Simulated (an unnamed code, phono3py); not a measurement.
System: AlAs, space group F-43m.

```
Al As
1.0
     0.00000    2.81454    2.81454
     2.81454    0.00000    2.81454
     2.81454    2.81454    0.00000
Al As
1 1
Direct
  0.00000 0.00000 0.00000
  0.25000 0.25000 0.25000
```

Level of theory: DFT LDA, scalar-relativistic, plane waves, PAW, in the unnamed code. Settings: cutoff 420 eV, 6×6×6 k-mesh, fixed occupations, search for lower states off, third order supercell 3×3×3, pair cutoff 4.13 Å, distances inside cutoff 2, atoms in the supercell 54, q-mesh of the transport sums 19×19×19, isotopes natural, dipole term asked on, 6×6×6 q-mesh, PAW set soft 2. The conductivities include the coherence part between close branches; the shares for grains, isotopes, branches and paths are of the relaxation-time populations alone. Cubic couplings among atoms farther apart than the pair cutoff are dropped, and neither the cutoff nor the q-mesh was shown to be converged here.

Q: Give the Born charge (rows field, columns displacement) at this level of theory.

Neutrality makes the Born charges add up to zero. The most electronegative element, As, alone carries negative charge. Mean Born charge (rows field, columns displacement): Al1 2.15, As2 -2.15 e.

Born charge (rows field, columns displacement) (e), principal values of the symmetric part by kind of site:

```
atom  atoms with these values    low  middle   high   mean
 Al1                        1   2.15    2.15   2.15   2.15
 As2                        1  -2.15   -2.15  -2.15  -2.15
```

In full for As2:

```
-2.15  0.00  0.00
 0.00 -2.15  0.00
 0.00  0.00 -2.15
```

Measured cost of this study's runs, whether or not they are used above (LDA, AlAs), all on 4 threads of Arm Neoverse V2, shared host:

| program | run | atoms | k-mesh | cutoff | q-mesh | supercell | third-order supercell | dense mesh | runs | wall time |
| --- | --- | --- | --- | --- | --- | --- | --- | --- | --- | --- |
| unnamed code | SCF | 2 | 6×6×6 | 420 eV | – | – | – | – | 1 | 3.4 s |
| unnamed code | cell relaxation | 2 | 8×8×8 | 420 eV | – | – | – | – | 1 | 2.1 s |
| unnamed code | cell relaxation | 2 | 9×9×9 | 420 eV | – | – | – | – | 1 | 1.3 s |
| unnamed code | finite-displacement phonons and thermal conductivity | 2 in the unit cell | 6×6×6 | 420 eV | 6×6×6 | – | 3×3×3 | 19×19×19 | 1 | 63 min |
| phono3py | three-phonon scattering from given force constants | 2 in the unit cell | – | – | – | 6×6×6 | 3×3×3 | 19×19×19 | 8 | 34 to 40 s each |
| phono3py | three-phonon scattering from given force constants (altered settings) | 2 in the unit cell | – | – | – | 6×6×6 | 3×3×3 | 5×5×5 | 1 | 1.6 s |
| phono3py | three-phonon scattering from given force constants (altered settings) | 2 in the unit cell | – | – | – | 6×6×6 | 3×3×3 | 7×7×7 | 1 | 1.7 s |
| phono3py | three-phonon scattering from given force constants (altered settings) | 2 in the unit cell | – | – | – | 6×6×6 | 3×3×3 | 9×9×9 | 1 | 2.2 s |
| phono3py | three-phonon scattering from given force constants | 2 in the unit cell | – | – | – | 6×6×6 | 3×3×3 | 13×13×13 | 2 | 5.9 to 18 s each |
| phono3py | three-phonon scattering from given force constants | 2 in the unit cell | – | – | – | 6×6×6 | 3×3×3 | 17×17×17 | 1 | 21 s |
| phono3py | three-phonon scattering from given force constants | 2 in the unit cell | – | – | – | 6×6×6 | 3×3×3 | 23×23×23 | 2 | 1.8 s to 1.9 min each |
| phono3py | three-phonon scattering from given force constants (altered settings) | 2 in the unit cell | – | – | – | 6×6×6 | 3×3×3 | 19×19×19 | 2 | 34 s each |

[Logs are printed without paths, hosts, clocks, repeated set-up lines and the standing remarks that a program may print on its own settings, such as how far it seeks lower states.]

[Hosts, paths, dates, database ids (printed as entryN), source tags and the programs' standing remarks are cut or masked in the printed files.]

[A step with changed settings may run another functional than the one named; its input shows which.]
